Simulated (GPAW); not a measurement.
# Sc K ELNES/XANES of Sc on a B site (antisite) in ScB2 from DFT

What would an atomic-resolution core-loss or X-ray measurement see at and around this defect? System: Sc on a B site (antisite) in ScB2.

Program: GPAW 26.7.0. Level of theory: X-ray absorption from dipole matrix elements to empty bands, plane-wave PAW LDA. Results are calculated unless marked as measured.

**1. The structure**

The cell holds 24 atoms: 9 Sc and 15 B. Its edges and angles: a = 6.300 Å, b = 6.300 Å, c = 7.040 Å, α = 90.0°, β = 90.0°, γ = 60.0°. It derives from ScB2. Sc on a B site (antisite), neutral, in a 24-site supercell of ScB2.

As a file:

```cif
data_structure
_symmetry_space_group_name_H-M 'P 1'
_symmetry_Int_Tables_number 1
_cell_length_a 6.3000
_cell_length_b 6.3000
_cell_length_c 7.0400
_cell_angle_alpha 90.000
_cell_angle_beta 90.000
_cell_angle_gamma 60.000
_cell_volume 241.98
loop_
_atom_site_label
_atom_site_type_symbol
_atom_site_fract_x
_atom_site_fract_y
_atom_site_fract_z
_atom_site_occupancy
Sc1 Sc 0.99619 0.00470 0.99906 1
Sc2 Sc 0.50000 0.00000 0.00000 1
Sc3 Sc 0.00184 0.99661 0.50467 1
Sc4 Sc 0.99317 0.50385 0.00057 1
Sc5 Sc 0.50000 0.00000 0.50000 1
Sc6 Sc 0.50157 0.49686 0.00388 1
Sc7 Sc 0.00405 0.49543 0.50127 1
Sc8 Sc 0.50348 0.49803 0.49792 1
Sc9 Sc 0.16850 0.66587 0.75314 1
B10 B 0.66688 0.66653 0.75466 1
B11 B 0.16667 0.66667 0.25000 1
B12 B 0.16503 0.16625 0.74837 1
B13 B 0.66667 0.66667 0.25000 1
B14 B 0.66667 0.16667 0.75000 1
B15 B 0.16667 0.16667 0.25000 1
B16 B 0.66667 0.16667 0.25000 1
B17 B 0.83471 0.83512 0.74742 1
B18 B 0.33315 0.83296 0.75585 1
B19 B 0.83333 0.83333 0.25000 1
B20 B 0.83333 0.33333 0.75000 1
B21 B 0.33333 0.83333 0.25000 1
B22 B 0.33826 0.32863 0.75435 1
B23 B 0.83333 0.33333 0.25000 1
B24 B 0.33333 0.33333 0.25000 1
```

**2. Relaxation**

The cell was built by hand, so its atoms are relaxed first: near-edge features follow bond lengths closely.

Contents of relax.py:

```python
import numpy as np
from ase import Atoms
from ase.parallel import parprint, paropen
from gpaw import GPAW, PW, FermiDirac, Mixer, MixerDif, setup_paths
from ase.optimize import BFGS

atoms = Atoms('Sc9B15',
    cell=[[3.15, -5.45596004, 0],
     [-3.15, -5.45596004, 0],
     [0, 0, -7.04]],
    scaled_positions=[[0.9961881, 0.0046964, 0.9990614],
     [0.5, 0, 0],
     [0.0018404, 0.9966062, 0.5046691],
     [0.9931709, 0.5038459, 0.0005668],
     [0.5, 0, 0.5],
     [0.5015706, 0.4968566, 0.0038812],
     [0.0040511, 0.4954309, 0.5012665],
     [0.5034807, 0.4980331, 0.4979203],
     [0.1684982, 0.6658745, 0.7531432],
     [0.6668813, 0.6665265, 0.7546579],
     [0.1666667, 0.6666667, 0.25],
     [0.1650336, 0.1662456, 0.748368],
     [0.6666667, 0.6666667, 0.25],
     [0.6666667, 0.1666667, 0.75],
     [0.1666667, 0.1666667, 0.25],
     [0.6666667, 0.1666667, 0.25],
     [0.8347063, 0.8351175, 0.7474192],
     [0.3331539, 0.8329576, 0.7558488],
     [0.8333333, 0.8333333, 0.25],
     [0.8333333, 0.3333333, 0.75],
     [0.3333333, 0.8333333, 0.25],
     [0.3382579, 0.328629, 0.7543499],
     [0.8333333, 0.3333333, 0.25],
     [0.3333333, 0.3333333, 0.25]],
    pbc=True)
atoms.calc = GPAW(legacy_gpaw=True, mode=PW(400, force_complex_dtype=True), xc='LDA', setups={},
    kpts={'size': (3, 3, 2), 'gamma': True}, occupations=FermiDirac(0.08),
    charge=0, mixer=Mixer(0.1, 5, 50), maxiter=150,
    convergence={'density': 0.0001, 'eigenstates': 1e-6}, txt='relax.txt')
steps = []
opt = BFGS(atoms, logfile='-')
opt.attach(lambda: steps.append([atoms.get_potential_energy(), float(np.linalg.norm(atoms.get_forces(), axis=1).max())]))
done = opt.run(fmax=0.06, steps=35)
out = dict(done=bool(done), steps=steps, frac=atoms.get_scaled_positions().tolist())
import json
with paropen('out.json', 'w') as f:
    json.dump(out, f)
```

On the command line:

```bash
$ OMP_NUM_THREADS=1 mpirun -n 4 gpaw python relax.py
```

Numbers of over 12 decimals in the logs are rounded to 6 here.

The program printed:

```text
Input parameters:
  convergence: {density: 0.0001,
                eigenstates: 1e-06}
  kpts: {gamma: True,
         size: (3, 3, 2)}
  maxiter: 150
  mixer: {backend: pulay,
          beta: 0.1,
          method: separate,
          nmaxold: 5,
          weight: 50}
  mode: {ecut: 400.0,
         force_complex_dtype: True,
         name: pw}
  occupations: {fixmagmom: False,
                name: fermi-dirac,
[...]
23 B    -0.02328   -0.02118   -0.00366
Step     Time          Energy          fmax
BFGS:    0 00:44:39     -170.392954        8.253235
BFGS:    1 00:45:31     -172.648969        4.418589
BFGS:    2 00:46:22     -173.992055        1.093224
BFGS:    3 00:47:00     -174.153474        1.035181
BFGS:    4 00:47:41     -174.259336        0.660493
BFGS:    5 00:48:20     -174.282589        0.299569
BFGS:    6 00:48:51     -174.288725        0.085738
BFGS:    7 00:49:17     -174.290584        0.051841
[key lines of the parts left out:]
Converged after 10 iterations.
Dipole moment: (1.830065, 0.750030, 11.121061) |e|*Ang
Free energy:   -174.290584
Fermi level: 9.24617
```

It took 6.1 min on 4 MPI ranks of Arm Neoverse V1, shared host; peak memory 0.31 GiB.

In 7 steps the energy fell by 3905 meV (energies extrapolated to zero smearing) and the largest force to 0.052 eV/Å. Atom 18 (B; the text counts from 1, the script from 0) is among those that moved most, by 0.34 Å.

**3. The field without a hole**

The ground state comes first: it tells whether the system has a gap, which decides how the excited electron is treated.

Contents of scf.py:

```python
import numpy as np
from ase import Atoms
from ase.parallel import parprint, paropen
from gpaw import GPAW, PW, FermiDirac, Mixer, MixerDif, setup_paths
from gpaw.test import gen
setup_paths.insert(0, '.')
gen('Sc', name='nch1s', xcname='LDA', corehole=(1, 0, 0), write_xml=True)
from gpaw.mpi import world
world.barrier()

atoms = Atoms('Sc9B15',
    cell=[[3.15, -5.45596004, 0],
     [-3.15, -5.45596004, 0],
     [0, 0, -7.04]],
    scaled_positions=[[0.9928178, 0.0148127, 0.0120377],
     [0.5009719, 0.9994818, 0.0148825],
     [0.9929467, 0.0136034, 0.4897618],
     [0.9923093, 0.4919162, 0.0129323],
     [0.4994135, 0.9998542, 0.4866695],
     [0.5158842, 0.4921146, 0.013116],
     [0.9925505, 0.4928847, 0.4892071],
     [0.5151265, 0.4924168, 0.4886474],
     [0.1695893, 0.6628749, 0.7532801],
     [0.6710817, 0.6578725, 0.7511413],
     [0.1667343, 0.6664245, 0.2502985],
     [0.1563537, 0.1721132, 0.7509344],
     [0.6646423, 0.6708616, 0.2508828],
     [0.671201, 0.1722011, 0.7505656],
     [0.1710219, 0.1641776, 0.2507],
     [0.6648112, 0.1640374, 0.2508548],
     [0.7728164, 0.8644315, 0.7489133],
     [0.3635387, 0.8652702, 0.751888],
     [0.8339822, 0.8328626, 0.250571],
     [0.8329095, 0.3340975, 0.7505874],
     [0.3330881, 0.832926, 0.2506928],
     [0.3661283, 0.2673397, 0.7509839],
     [0.8337577, 0.3327269, 0.2509056],
     [0.3331694, 0.3335139, 0.2507146]],
    pbc=True)
atoms.calc = calc = GPAW(legacy_gpaw=True, mode=PW(400, force_complex_dtype=True), xc='LDA', setups={8: 'nch1s'},
    kpts={'size': (4, 4, 3), 'gamma': True}, occupations=FermiDirac(0.05),
    charge=0, mixer=Mixer(0.1, 5, 50), maxiter=150,
    convergence={'density': 0.0001, 'eigenstates': 1e-6}, txt='scf.txt')
energy = atoms.get_potential_energy() + calc.get_reference_energy()
ef = calc.get_fermi_level()
out = dict(energy=energy, fermi=ef, forces=atoms.get_forces().tolist())
parprint(f'all-electron energy {energy:.4f} eV, Fermi level {ef:.4f} eV')
ev = np.array([[calc.get_eigenvalues(k, s) for k in range(len(calc.get_ibz_k_points()))] for s in range(calc.get_number_of_spins())])
out['homo'], out['lumo'], out['counts'] = ev[ev < ef].max(), ev[ev > ef].min(), sorted(set((ev < ef).sum((0, 2)).tolist()))
out['filled'] = (ev[:, 0] < ef).sum(1).tolist()
import json
with paropen('out.json', 'w') as f:
    json.dump(out, f)
```

On the command line:

```bash
$ OMP_NUM_THREADS=1 mpirun -n 4 gpaw python scf.py
```

The program printed:

```text
Input parameters:
  convergence: {density: 0.0001,
                eigenstates: 1e-06}
  kpts: {gamma: True,
         size: (4, 4, 3)}
  maxiter: 150
  mixer: {backend: pulay,
          beta: 0.1,
          method: separate,
          nmaxold: 5,
          weight: 50}
  mode: {ecut: 400.0,
         force_complex_dtype: True,
         name: pw}
  occupations: {fixmagmom: False,
                name: fermi-dirac,
                width: 0.05}
  setups: {8: nch1s}

Initialize ...

[... PAW data sets ...]

Reference energy: -196613.868171  # eV

Spin-paired calculation

[... convergence settings ...]
Symmetries present (total): 1
  [... symmetry matrices ...]

48 k-points: 4 x 4 x 3 Monkhorst-Pack grid + [1/8,1/8,0.000000]
26 k-points in the irreducible part of the Brillouin zone
       k-points in crystal coordinates                weights
   0:     0.00000000    0.00000000    0.00000000          1/48
   1:     0.00000000    0.00000000    0.33333333          2/48
   2:     0.00000000    0.25000000   -0.33333333          2/48
   3:     0.00000000    0.25000000    0.00000000          2/48
   4:     0.00000000    0.25000000    0.33333333          2/48
   5:     0.00000000    0.50000000    0.00000000          1/48
   6:     0.00000000    0.50000000    0.33333333          2/48
   7:     0.25000000   -0.25000000   -0.33333333          2/48
   8:     0.25000000   -0.25000000    0.00000000          2/48
   9:     0.25000000   -0.25000000    0.33333333          2/48
          ...
  25:     0.50000000    0.50000000    0.33333333          2/48

Wave functions: Plane wave expansion
  Cutoff energy: 400.000 eV
  Number of coefficients (min, max): 4373, 4445
  Pulay-stress correction: 0.000000 eV/Ang^3 (de/decut=0.000000)
  Using FFTW library
  Wavefunction extrapolation:
    Improved wavefunction reuse through dual PAW basis

Occupation numbers: Fermi-Dirac:
  width: 0.0500  # eV

Eigensolver
   Davidson(niter=2)

Densities:
  Coarse grid: 30*30*35 grid
  Fine grid: 60*60*70 grid
  Total Charge: 0.000000

Density mixing:
  Method: separate
  Backend: pulay
  Linear mixing parameter: 0.1
  old densities: 5
  Width of damping distribution: 1.1
  Damping of long wavelength oscillations: 50

[... Hamiltonian set-up ...]
Number of atoms: 24
Number of atomic orbitals: 177
Number of bands in calculation: 91
Number of valence electrons: 144
Bands to converge: occupied

... initialized

Initializing position-dependent things.

Density initialized from atomic densities
Creating initial wave functions:
  91 bands from LCAO basis set

             ScB     Sc
          B   B   B
        Sc     Sc
            B
           B ScB     Sc
               B
        ScSc   Sc B
         B  B   B
          B

Atomic positions and initial magnetic moments

Positions:
   0 Sc     3.080716   -5.497592   -0.084745    ( 0.0000,  0.0000,  0.0000)
   1 Sc    -1.570306   -8.186415   -0.104773    ( 0.0000,  0.0000,  0.0000)
   2 Sc     3.084931   -5.491697   -3.447923    ( 0.0000,  0.0000,  0.0000)
   3 Sc     1.576238   -8.097875   -0.091043    ( 0.0000,  0.0000,  0.0000)
   4 Sc    -1.576388   -8.179945   -3.426153    ( 0.0000,  0.0000,  0.0000)
   5 Sc     0.074874   -5.499601   -0.092337    ( 0.0000,  0.0000,  0.0000)
   6 Sc     1.573947   -8.104475   -3.444018    ( 0.0000,  0.0000,  0.0000)
[...]
21 B      0.311184   -3.456176   -5.286927    ( 0.0000,  0.0000,  0.0000)
  22 B      1.578247   -6.364293   -1.766375    ( 0.0000,  0.0000,  0.0000)
  23 B     -0.001085   -3.637397   -1.765031    ( 0.0000,  0.0000,  0.0000)

Unit cell:
           periodic     x           y           z      points  spacing
  1. axis:    yes    3.150000   -5.455960    0.000000    30     0.1819
  2. axis:    yes   -3.150000   -5.455960    0.000000    30     0.1819
  3. axis:    yes    0.000000    0.000000   -7.040000    35     0.2011

  Lengths:   6.300000   6.300000   7.040000
  Angles:   90.000000  90.000000  60.000000

Effective grid spacing dv^(1/3) = 0.1973

iter:   1  -181.684148
iter:   2  -178.339777   +0.07  -1.07
iter:   3  -173.075693   +0.03  -1.18
iter:   4  -173.558970   -0.16  -1.50
iter:   5  -173.946973   -0.63  -1.70
iter:   6  -174.179365   -1.18  -1.74
iter:   7  -174.147456   -1.02  -1.75
iter:   8  -174.176891c  -1.40  -2.50
iter:   9  -174.191475c  -1.72  -2.52
iter:  10  -174.201829c  -2.08  -2.50
iter:  11  -174.195566c  -1.99  -2.42
iter:  12  -174.187429c  -2.85  -2.66
iter:  13  -174.184528c  -2.73  -2.79
iter:  14  -174.184734c  -3.35  -2.90
iter:  15  -174.184774c  -3.68  -3.03
iter:  16  -174.184916c  -3.92  -3.25
iter:  17  -174.185041c  -4.36  -3.56
iter:  18  -174.185075c  -4.60  -3.92
iter:  19  -174.185074c  -5.00  -4.04c
iter:  20  -174.185055c  -5.13  -4.10c
iter:  21  -174.185070c  -5.42  -4.20c
iter:  22  -174.185076c  -5.66  -4.38c
iter:  23  -174.185068c  -5.97  -4.41c
iter:  24  -174.185073c  -6.24c -4.59c

Converged after 24 iterations.

Dipole moment: (1.830076, 0.711377, 11.152790) |e|*Ang

Energy contributions relative to reference atoms: (reference = -196613.868171)

Kinetic:       +138.378337
Potential:     -103.579546
External:        +0.000000
XC:            -210.469520
Entropy (-ST):   -0.060011
Local:           +1.515660
SIC:             +0.000000
--------------------------
Free energy:   -174.215079
Extrapolated:  -174.185073

Showing only first 2 kpts
 Kpt  Band  Eigenvalues  Occupancy
  0    70      8.45926    2.00000
  0    71      8.64407    1.99999
  0    72      9.10906    1.87245
  0    73      9.61398    0.00121

  1    70      8.34210    2.00000
  1    71      8.89227    1.99822
  1    72      9.32356    0.33499
  1    73      9.36849    0.15144

Fermi level: 9.24339

No gap
No difference between direct/indirect transitions

Forces in eV/Ang:
  0 Sc    0.01108    0.01336    0.08183
  1 Sc    0.00369    0.01267   -0.01465
  2 Sc   -0.00297   -0.00657   -0.10195
  3 Sc   -0.00376   -0.01892    0.09262
  4 Sc    0.02181   -0.00997    0.04311
  5 Sc   -0.00387    0.00453    0.09385
  6 Sc    0.00369    0.00180   -0.09613
[...]
21 B     0.03439    0.02816    0.02074
 22 B    -0.00385    0.00088   -0.01615
 23 B    -0.09675   -0.06210   -0.00336
Scalar-relativistic atomic LDA calculation for Sc (Scandium, Z=21)
Core hole in 1s state (1s occupation: 2.0)
600 radial gridpoints.
|------------------------------------------------|
|------------------------------------------------|
[... the atom generator's iteration count ...]

Energy contributions:
-------------------------
Kinetic:     +767.457608
XC:           -37.092069
Potential:  -1492.606323
-------------------------
Total:       -762.240784

state      eigenvalue         ekin         rmax
-----------------------------------------------
1s^2.0 :  -161.115533   213.479235        0.048
2s^2.0 :   -17.378234    36.310250        0.284
2p^6.0 :   -14.259882    35.282801        0.232
3s^2.0 :    -2.010394     7.346128        0.926
3p^6.0 :    -1.233599     6.170333        0.967
3d^1.0 :    -0.125875     2.904225        1.096
4s^2.0 :    -0.157729     0.781674        3.069
4p^0.0 :    -0.055869     0.428549        4.035
-----------------------------------------------
(units: Bohr and Hartree)

Generating PAW setup
Kinetic energy of the core from tauc = 714.815722
Cutoffs:
rc(s)=2.320
rc(p)=2.420
rc(d)=2.260
rc(vbar)=2.260
rc(comp)=2.320
rc(nct)=2.420

Kinetic energy of the core states: 711.275779
Charge: 0.0
Core electrons: 10.0
Valence electrons: 11.0
Pseudo-core charge: 0.000003
Shape function alpha=1.858
Pseudo-electron charge 5.370589
state    eigenvalue         norm
--------------------------------
3s(2) :    -2.010394     0.485647
4s(2) :    -0.157729     0.974367
3p(6) :    -1.233599     0.308068
4p(0) :    -0.055869     0.980668
3d(1) :    -0.125875     0.602148
*d    :     0.874125
--------------------------------

Diagonalizing with gridspacing h=0.050

state   all-electron     PAW
-------------------------------
3s:      -2.010394    -2.010857
3p:      -1.233599    -1.234662
3d:      -0.125875    -0.126424
*f:                    0.063053
-------------------------------
all-electron energy -196788.0532 eV, Fermi level 9.2434 eV
```

Wall time 2.9 min (4 MPI ranks); peak memory 0.42 GiB; 12 min of CPU time.

The mesh shows no gap, so the system is treated as a metal and the core electron is put at the Fermi level (neutral cell).

**4. Cell without a hole, the energy reference**

The photon energy needs a difference of total energies, so the cell and mesh of the coming hole run are first run without a hole.

Edit scf.py of step 3 so:

```diff
@@ -40,3 +40,3 @@
 atoms.calc = calc = GPAW(legacy_gpaw=True, mode=PW(400, force_complex_dtype=True), xc='LDA', setups={8: 'nch1s'},
-    kpts={'size': (4, 4, 3), 'gamma': True}, occupations=FermiDirac(0.05),
+    kpts={'size': (3, 3, 2), 'gamma': True}, occupations=FermiDirac(0.1),
     charge=0, mixer=Mixer(0.1, 5, 50), maxiter=150,
```

The program printed:

```text
Input parameters:
  convergence: {density: 0.0001,
                eigenstates: 1e-06}
  kpts: {gamma: True,
         size: (3, 3, 2)}
  maxiter: 150
  mixer: {backend: pulay,
          beta: 0.1,
          method: separate,
          nmaxold: 5,
          weight: 50}
  mode: {ecut: 400.0,
         force_complex_dtype: True,
         name: pw}
  occupations: {fixmagmom: False,
                name: fermi-dirac,
[...]
4s(2) :    -0.157729     0.974367
3p(6) :    -1.233599     0.308068
4p(0) :    -0.055869     0.980668
3d(1) :    -0.125875     0.602148
*d    :     0.874125
--------------------------------

Diagonalizing with gridspacing h=0.050

state   all-electron     PAW
-------------------------------
3s:      -2.010394    -2.010857
3p:      -1.233599    -1.234662
3d:      -0.125875    -0.126424
*f:                    0.063053
-------------------------------
all-electron energy -196788.0838 eV, Fermi level 9.2496 eV
[key lines of the parts left out:]
Converged after 24 iterations.
Dipole moment: (1.828856, 0.748284, 11.123078) |e|*Ang
Free energy:   -174.333274
Fermi level: 9.24960
```

It took 74 s on 4 MPI ranks; peak memory 0.31 GiB; 4.9 min of CPU time.

Reference energy: -196788.084 eV with the cores included.

(Part 1 of 3 ends here.)

[Banner, clock and machine lines of the logs are left out without a mark of their own.]

[Logs are printed without paths, hosts, clocks, repeated set-up lines and the standing remarks that a program may print on its own settings, such as how far it seeks lower states.]

[Hosts, paths, dates, database ids (printed as entryN), source tags and the programs' standing remarks are cut or masked in the printed files.]

[Lists of maxima count a maximum above −3 eV only where it reaches 4 % of the highest in the window and stands out from its surroundings by 2 % of it (1.5 % where it reaches 55 %); shoulders and weaker maxima are passed over, and of the rest the first, up to two pre-edge ones and the few strongest are named.]
